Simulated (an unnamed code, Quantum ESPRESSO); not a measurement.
# BeSe (F-43m): the LO frequency by hand

How high does the longitudinal optical mode of BeSe (F-43m) lie, given the transverse one, the Born charge and ε∞?

Method: DFT LDA, scalar-relativistic, plane waves, PseudoDojo norm-conserving pseudopotentials, in Quantum ESPRESSO 8.0 development, patched.

The database entry behind the starting cell differs from later determinations by our own check (about 1.3 % short), so it need not match the best structure at ambient conditions.

## 1. The relaxed structure

It takes space group F-43m (No. 216, cubic). The conventional cell has a = 5.082 Å, b = 5.082 Å, c = 5.082 Å, α = 90.00°, β = 90.00°, γ = 90.00°. Be has 4 Se at 2.20 Å nearest. Nearest to Se lie 4 Be at 2.20 Å. Farther neighbours and most contacts between anions are not listed.

Coordinates:

```
CELL_PARAMETERS angstrom
-2.54089 0.00000 2.54089
0.00000 2.54089 2.54089
-2.54089 2.54089 0.00000
ATOMIC_POSITIONS crystal
Be 0.00000 0.00000 0.00000
Se 0.25000 0.25000 0.25000
```

This is the cell after its relaxation at this level of theory, not the database cell from which that began.

## 2. What the response run gave

A linear-response run on the relaxed cell, with the response to an electric field; only its zone-centre results are used. Cutoff 88 Ry, k mesh 8×8×8.

What it wrote:

```text
[banners, grids, parts of the stress and lines that vanish by symmetry left out]
Program PHONON v.8.0dev
     Dynamical matrices for q-points given in input
     (   1q-points):
[...]
Exchange-correlation= PW
                           (   1   4   0   0   0   0   0)
[...]
kinetic-energy cut-off    =      88.0000  Ry
     charge density cut-off    =     352.0000  Ry
     convergence threshold     =      1.0E-18
[...]
Exchange-correlation= PW
                           (   1   4   0   0   0   0   0)
[...]
q = (   0.0000000   0.0000000   0.0000000 )
     25 Sym.Ops. (with q -> -q+G )
     G cutoff =  822.2649  (  24693 G-vectors)     FFT grid: ( 45, 45, 45)
     number of k points=    29
[...]
Mode symmetry, T_d (-43m)  point group:
[...]
Dielectric constant
[...]
End of electric fields calculation
          Dielectric constant in cartesian axis
          (       6.157187913       0.000000000      -0.000000000 )
          (      -0.000000000       6.157187913       0.000000000 )
          (      -0.000000000       0.000000000       6.157187913 )
          Effective charges (d Force / dE) in cartesian axis without acoustic sum rule applied (asr)
           atom    1  Be    Mean Z*:        1.47911
      Ex  (        1.47911       -0.00000       -0.00000 )
      Ey  (        0.00000        1.47911        0.00000 )
      Ez  (       -0.00000       -0.00000        1.47911 )
           atom    2  Se    Mean Z*:       -1.49403
      Ex  (       -1.49403        0.00000       -0.00000 )
      Ey  (        0.00000       -1.49403        0.00000 )
      Ez  (        0.00000        0.00000       -1.49403 )
          Effective charges Sum: Mean:       -0.01491
[...]
Effective charges (d Force / dE) in cartesian axis with asr applied:
           atom    1  Be    Mean Z*:        1.48657
[...]
atom    2  Se    Mean Z*:       -1.48657
[...]
Dielectric constant from finite-differences
          (       6.157248722       0.000000000       0.000000000 )
          (       0.000000000       6.157248722      -0.000000000 )
          (       0.000000000       0.000000000       6.157248722 )
[...]
(       0.000000000       0.000000000       0.000000000 )
          (       0.000000000       0.000000000      -3.981584218 )
          (       0.000000000      -3.981584218      -0.000000000 )
          (       0.000000000       0.000000000      -3.981584218 )
          (       0.000000000      -0.000000000      -0.000000000 )
          (      -3.981584218       0.000000000      -0.000000000 )
          (       0.000000000      -3.981584218      -0.000000000 )
          (      -3.981584218       0.000000000      -0.000000000 )
[...]
(      -0.000000000      -0.000000000      -0.000000000 )
          (      -0.758137209      -0.000000000       0.000000000 )
          (       0.000000000      -0.758137209      -0.000000000 )
          (      -0.758137209       0.000000000       0.000000000 )
          (       0.000000000       0.000000000      -0.000000000 )
[...]
Representation #   1 modes #   1   2   3
[...]
End of self-consistent calculation
     Convergence has been achieved
     Representation #   2 modes #   4   5   6
[...]
End of self-consistent calculation
     Convergence has been achieved
[...]
Dielectric constant in cartesian axis
          (       6.157187913       0.000000000      -0.000000000 )
          (      -0.000000000       6.157187913       0.000000000 )
          (      -0.000000000       0.000000000       6.157187913 )
          Effective charges (d Force / dE) in cartesian axis without acoustic sum rule applied (asr)
           atom    1  Be    Mean Z*:        1.47911
      Ex  (        1.47911       -0.00000       -0.00000 )
      Ey  (        0.00000        1.47911        0.00000 )
      Ez  (       -0.00000       -0.00000        1.47911 )
           atom    2  Se    Mean Z*:       -1.49403
      Ex  (       -1.49403        0.00000       -0.00000 )
      Ey  (        0.00000       -1.49403        0.00000 )
      Ez  (        0.00000        0.00000       -1.49403 )
          Effective charges Sum: Mean:       -0.01491
[...]
Effective charges (d Force / dE) in cartesian axis with asr applied:
           atom    1  Be    Mean Z*:        1.48657
[...]
atom    2  Se    Mean Z*:       -1.48657
[...]
q = (    0.000000000   0.000000000   0.000000000 )
[...]
freq (    1) =       0.009279 [THz] =       0.309524 [cm-1]
     freq (    2) =       0.009279 [THz] =       0.309524 [cm-1]
     freq (    3) =       0.009279 [THz] =       0.309524 [cm-1]
     freq (    4) =      15.685721 [THz] =     523.219347 [cm-1]
     freq (    5) =      15.685721 [THz] =     523.219347 [cm-1]
     freq (    6) =      15.685721 [THz] =     523.219347 [cm-1]
[...]
Mode symmetry, T_d (-43m)  point group:
     freq (   1-   3) =          0.3  [cm-1]   --> T_2  G_15 P_4   I+R
     freq (   4-   6) =        523.2  [cm-1]   --> T_2  G_15 P_4   I+R

   JOB DONE.
```

```
                       quantity   value
             cell volume Ω (Å³)  32.809
                 mass of Be (u)   9.012
                 mass of Se (u)  78.971
     Born charge of Be, raw (e)   1.479
     Born charge of Se, raw (e)  -1.494
                             ε∞   6.157
ω(TO) after the sum rule (cm⁻¹)   523.2
```

## 3. The calculation

The charges must sum to zero over the cell; taking off their mean, -0.007 e, leaves Z* = 1.487 e on Be. In the polar mode Be moves against Se, so the reduced mass is μ = 9.01 × 78.97 / 87.98 = 8.089 u.

A longitudinal wave builds up a field that adds to the restoring force: ω(LO)² = ω(TO)² + 4π Z*² / (μ Ω ε∞), in Hartree atomic units. With μ = 14745 electron masses and Ω = 221.40 bohr³ the second term is 1.3815e-06 Ha², or 66545 cm⁻² (1 Ha = 219474.6 cm⁻¹).

So ω(LO) = √(273770 + 66545) = 583.4 cm⁻¹, and by the Lyddane-Sachs-Teller relation ε₀ = ε∞ (ω(LO)/ω(TO))² = 7.65.

## 4. Check against the program

The analysis program adds the same non-analytic term to the full matrix, here for q along (1 0 0).

What it wrote:

```text
[banner, memory and clock lines left out]
Program DYNMAT v.8.0dev

     Reading Dynamical Matrix from file g.dyn
     ...Force constants read
     ...epsilon and Z* read
     ...Raman cross sections read

     Polarizability (A^3 units)
     multiply by 0.367774 for Clausius-Mossotti correction (not under assume_isolated = 'mt')
        13.464484   -0.000000   -0.000000
         0.000000   13.464484    0.000000
        -0.000000    0.000000   13.464484

     IR activities are in (D/A)^2/amu units
     Raman activities are in A^4/amu units
     multiply Raman by 0.018295 for Clausius-Mossotti correction (not under assume_isolated = 'mt')

# mode   [cm-1]    [THz]      IR          Raman   depol.fact
    1     -0.00   -0.0000    0.0000         0.0000    0.7500
    2     -0.00   -0.0000    0.0000         0.0000    0.7500
    3      0.00    0.0000    0.0000         0.0000    0.7500
    4    523.23   15.6859    6.3029        36.4387    0.7500
    5    523.23   15.6859    6.3029        36.4387    0.7500
    6    583.36   17.4888    6.3029        36.4387    0.7500
```

ε₀ comes from the program's run without a direction of q.

```
    quantity  by hand  program
ω(LO) (cm⁻¹)    583.4    583.4
          ε₀     7.65     7.65
```

## 5. Outcome

| Item | Value |
| --- | --- |
| TO mode | 523.2 cm⁻¹ |
| LO mode | 583.4 cm⁻¹ |
| static dielectric constant | 7.654 |

What this shows: The LO mode of BeSe (F-43m) lies at 583 cm⁻¹, 60 cm⁻¹ above the TO mode; the formula meets the program within 0.1 cm⁻¹, as it must for a cubic crystal with one polar mode. ω(LO)² − ω(TO)² goes with Z*²/ε∞: an error of 5 % in ε∞ would move the LO mode by 2.7 cm⁻¹, and semilocal functionals tend to overestimate ε∞. These are harmonic values at zero temperature, at the volume of this functional, for the structure held cubic; stability elsewhere in the zone is no part of this calculation.

Wall times in the study that this comes from, which may hold more runs than are used here (LDA, BeSe, 2 atoms, k-mesh 8×8×8, cutoff 88 Ry), on shared hosts:

| program | run | hardware | runs | wall time |
| --- | --- | --- | --- | --- |
| Quantum ESPRESSO's pw.x | SCF | 2 MPI ranks of Intel Xeon Platinum 8488C (Sapphire Rapids) | 1 | 10 s |
| Quantum ESPRESSO's ph.x | phonons by linear response | 2 MPI ranks of Intel Xeon Platinum 8488C (Sapphire Rapids) | 1 | 10 min |
| Quantum ESPRESSO's dynmat.x | zone-centre modes, IR and Raman | 1 thread of Intel Xeon Platinum 8488C (Sapphire Rapids) | 2 | 0.66 to 0.69 s each |

Each time is that of one step. Some steps read the files of earlier runs, which need not all be listed here.

[Host names and launcher messages were left out of these logs when they were recorded.]

[Logs are printed without paths, hosts, clocks, repeated set-up lines and the standing remarks that a program may print on its own settings, such as how far it seeks lower states.]

[Hosts, paths, dates, database ids (printed as entryN), source tags and the programs' standing remarks are cut or masked in the printed files.]
